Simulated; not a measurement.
# InP (F-43m): a band-gap study from PBE to G0W0 at the band limit, part 2 of 2

The study climbs from cheap functionals to G0W0 on InP (F-43m) and then asks what each convergence step is worth.

Density functionals, hybrids, G0W0, plane waves, PAW. Known limits of the many-body steps: not at the basis limit; mesh may overstate the screening; no spin-orbit coupling; coarse k mesh.

So far. Step 12 (G0W0, 4×4×4 mesh, 324 empty bands, screening to 200 eV …): Against the run with 4×4×4 mesh, 150 empty bands, screening to 120 eV, PAW set soft_1 files, the gap moves by −0.04 eV. Step 13 (G0W0@HSE06, 4×4×4 mesh, 150 empty bands, screening to …): Against the run with 4×4×4 mesh, 150 empty bands, screening to 120 eV, PAW set soft_1 files on PBE, the gap moves by +0.43 eV, while the start moved by +0.83 eV.

In doubt: masses and optical values from hybrid runs of this build are listed as unsure (steps 13, 16), which bears on the screening that GW takes from such a start.

### 14. G0W0@PBE, 4×4×4 mesh, 150 empty bands, screening to 120 eV, plasmon pole, PAW set soft_1 files

A plasmon pole stands in for the full frequency dependence of the screening; this run shows what that costs in accuracy.

This step: G0W0 on PBE, plane waves, PAW; PAW set soft_1.

Input file input.yaml:

```yaml
crystal:
  lattice:
    - [0.0, 2.93435, 2.93435]
    - [2.93435, 0.0, 2.93435]
    - [2.93435, 2.93435, 0.0]
  atoms:
    - { symbol: In, position: [0.0, 0.0, 0.0] }
    - { symbol: P, position: [0.25, 0.25, 0.25] }
kpoints:
  mp_grid: { grid: [4, 4, 4] }
hamiltonian:
  xc: pbe
  pseudopotentials: { kind: paw, paw: { folder: soft_1 } }
scf:
  occupations: { method: fixed }
gw:
  n_empty_bands: 150
  ecut_chi: 120
  qp_bands: [v2, c2]
  qp_kpoints: band_edges
  screening: { model: godby_needs }
```

Launch:

```sh
> dft run input.yaml --threads 3 --pin off --max-ram 92160MiB --backend cuda --events-out ev --progress --plain --runs-dir out --devices 1 --max-vram 13GiB
```

It took 13 s on 1 × NVIDIA H100 80GB HBM3 (shared by 6 runs) with 3 threads of AMD EPYC 7R13 (Zen 3), shared host; peak memory 1.1 GiB.

Numbers from this step:

```
bands summed                                 : 159
plasmon-pole fit frequency                   : 22.16 eV
RPA ε∞ on this mesh (eigenvalues)            : 47.15, 47.15, 47.15
plane waves in the screening matrix          : 169
G0W0 gap on the mesh                         : 1.234 eV
k of the valence top                         : 0, 0, 0
k of the conduction bottom                   : 0, 0, 0
starting gap on the mesh                     : 0.6788 eV
least direct G0W0 gap on the computed points : 1.234 eV
```

Against the run with 4×4×4 mesh, 150 empty bands, screening to 120 eV, PAW set soft_1 files, the gap moves by +0.06 eV.

### 15. G0W0@PBE, 4×4×4 mesh, 150 empty bands, screening to 120 eV, hard PAW files

Other atomic data (hard PAW) test the pseudisation: the cutoff goes from 420 to 710 eV and the valence electrons from 18 to 26, which opens shells that were frozen.

This step: G0W0 on PBE, plane waves, PAW.

input.yaml, the sections that differ from step 14:

```yaml
hamiltonian:
  xc: pbe
  pseudopotentials: { kind: paw, source: dft }
gw:
  n_empty_bands: 150
  ecut_chi: 120
  qp_bands: [v2, c2]
  qp_kpoints: band_edges
  screening: { model: contour_deformation }
# crystal, kpoints, scf: as in step 14
```

Wall time 16 s (1 × NVIDIA H100 80GB HBM3 (shared by 6 runs) with 3 threads); peak memory 1.1 GiB; 11 s of CPU time.

Numbers from this step:

- bands summed: 163
- RPA ε∞ on this mesh (eigenvalues): 47.02, 47.02, 47.02
- plane waves in the screening matrix: 169
- G0W0 gap on the mesh: 1.151 eV
- k of the valence top: 0, 0, 0
- k of the conduction bottom: 0, 0, 0
- starting gap on the mesh: 0.6797 eV
- least direct G0W0 gap on the computed points: 1.151 eV

Against the run with 4×4×4 mesh, 150 empty bands, screening to 120 eV, PAW set soft_1 files, the gap moves by −0.03 eV.

### 16. G0W0@PBE0, 4×4×4 mesh, 150 empty bands, screening to 120 eV, PAW set soft_1 files

This step: G0W0 on PBE0, plane waves, PAW; PAW set soft_1.

input.yaml, as its differences from that of step 15:

```diff
@@ -11,4 +11,4 @@
 hamiltonian:
-  xc: pbe
-  pseudopotentials: { kind: paw, source: dft }
+  xc: pbe0
+  pseudopotentials: { kind: paw, paw: { folder: soft_1 } }
 scf:
```

Run time: 26 s. Hardware: 1 × NVIDIA H100 80GB HBM3 (shared by 6 runs) with 3 threads; peak memory 1.1 GiB; 15 s of CPU time.

This step gave:

```
bands summed                                 : 159
RPA ε∞ on this mesh (eigenvalues)            : 10.43, 10.43, 10.43
plane waves in the screening matrix          : 169
G0W0 gap on the mesh                         : 1.787 eV
k of the valence top                         : 0, 0, 0
k of the conduction bottom                   : 0, 0, 0
starting gap on the mesh                     : 2.173 eV
least direct G0W0 gap on the computed points : 1.787 eV
```

Against the run with 4×4×4 mesh, 150 empty bands, screening to 120 eV, PAW set soft_1 files on HSE06, the gap moves by +0.18 eV, while the start moved by +0.66 eV.

### 17. The ladder

Times are wall times on 1 × NVIDIA H100 80GB HBM3 (shared by 6 runs) with 3 threads of AMD EPYC 7R13 (Zen 3), shared host, good to a factor of about two. G0W0 rows are gaps on the mesh, lowered by the amount that the mesh misses the start's edges, a rough step that assumes the same correction there.

```csv
level,gap (eV),least direct gap (eV),time
PBE,0.69,0.69,6.4 s
LDA,0.46,0.46,5.5 s
PBE+SOC,0.66,0.66,7.7 s
r2SCAN,1.14,1.14,7.5 s
HSE06,1.51,1.51,12 s
PBE0,2.17,2.17,13 s
DDH-PBE0,1.21,1.21,16 s
G0W0@PBE (53 empty bands),1.17,-,6.9 s
G0W0@PBE (150 empty bands),1.18,-,14 s
G0W0@PBE (324 empty bands),1.14,-,15 s
G0W0@HSE06 (150 empty bands),1.60,-,16 s
"G0W0@PBE (150 empty bands, plasmon pole)",1.23,-,13 s
"G0W0@PBE (150 empty bands, hard PAW)",1.15,-,16 s
G0W0@PBE0 (150 empty bands),1.79,-,26 s
```

### 18. Adding up the best estimate

```csv
term,eV,running total (eV)
"G0W0 on the mesh, top rung",1.140,1.140
to the limit (rungs level),+0.000,1.140
"spin-orbit change, from PBE",−0.028,1.112
```

Changes that are not added in, each against a run with equal bands and cutoff:

```csv
change,eV
start HSE06,+0.43
plasmon pole in place of full frequency,+0.06
hard PAW files,−0.03
start PBE0,+0.61
```

### 19. What came out

```
PBE gap                                        : 0.69 eV, direct
HSE06                                          : 1.51 eV
PBE0                                           : 2.17 eV
DDH-PBE0                                       : 1.21 eV
G0W0, top rung on the mesh                     : 1.14 eV
best estimate, G0W0@PBE with spin-orbit change : 1.11 eV
GW settings of the top rung                    : 4×4×4 mesh, 324 empty bands, screening to 200 eV, PAW set soft_1 files
known limits                                   : one-shot GW, static lattice; one k mesh, untested; mesh may overstate the screening; coarse k mesh
```

**Reading.** The best estimate for G0W0@PBE is 1.11 eV, direct on the mesh, against 0.66 eV at the start (both with spin-orbit coupling). The rungs lie within 0.04 eV of each other (1.168, 1.178 and 1.140 eV), no line can be drawn, and the top one is taken as the limit, which leaves about that much open. Of the changes left open the largest, +0.61 eV, comes from starting at PBE0. Among the functionals r2SCAN comes nearest: −0.002 eV from the estimate without its spin-orbit term (1.14 eV). That ranking leans on the start chosen for G0W0. The RPA ε∞ on the GW mesh averages 47.2 against 11.0 from perturbation theory, which takes a denser mesh of its own: the GW mesh overstates the screening, which tends to leave the correction low. All runs took 3.1 min, 56 % of it in G0W0. The 4×4×4 mesh is coarse for this cell (its supercell is 17 Å along the shortest edge). The RPA ε∞ on it, from the PBE start, is 47.15; such meshes misread the long-range screening, most where the gap is narrow. The RPA ε∞ on this mesh reaches over 25; with a narrow direct gap a coarse mesh can overstate it, and the correction is then too small.

[Paths, hosts, dates, memory and timing lines, banners, echoed tables and standing remarks are left out of the program output.]

[Logs are printed without paths, hosts, clocks, repeated set-up lines and the standing remarks that a program may print on its own settings, such as how far it seeks lower states.]

[Runs of the session that timed out or met a known fault of the program may be left out.]

[Cells called generated may have been cut or substituted from an entry of the Crystallography Open Database or the Materials Project.]

[Hosts, paths, dates, database ids (printed as entryN), source tags and the programs' standing remarks are cut or masked in the printed files.]
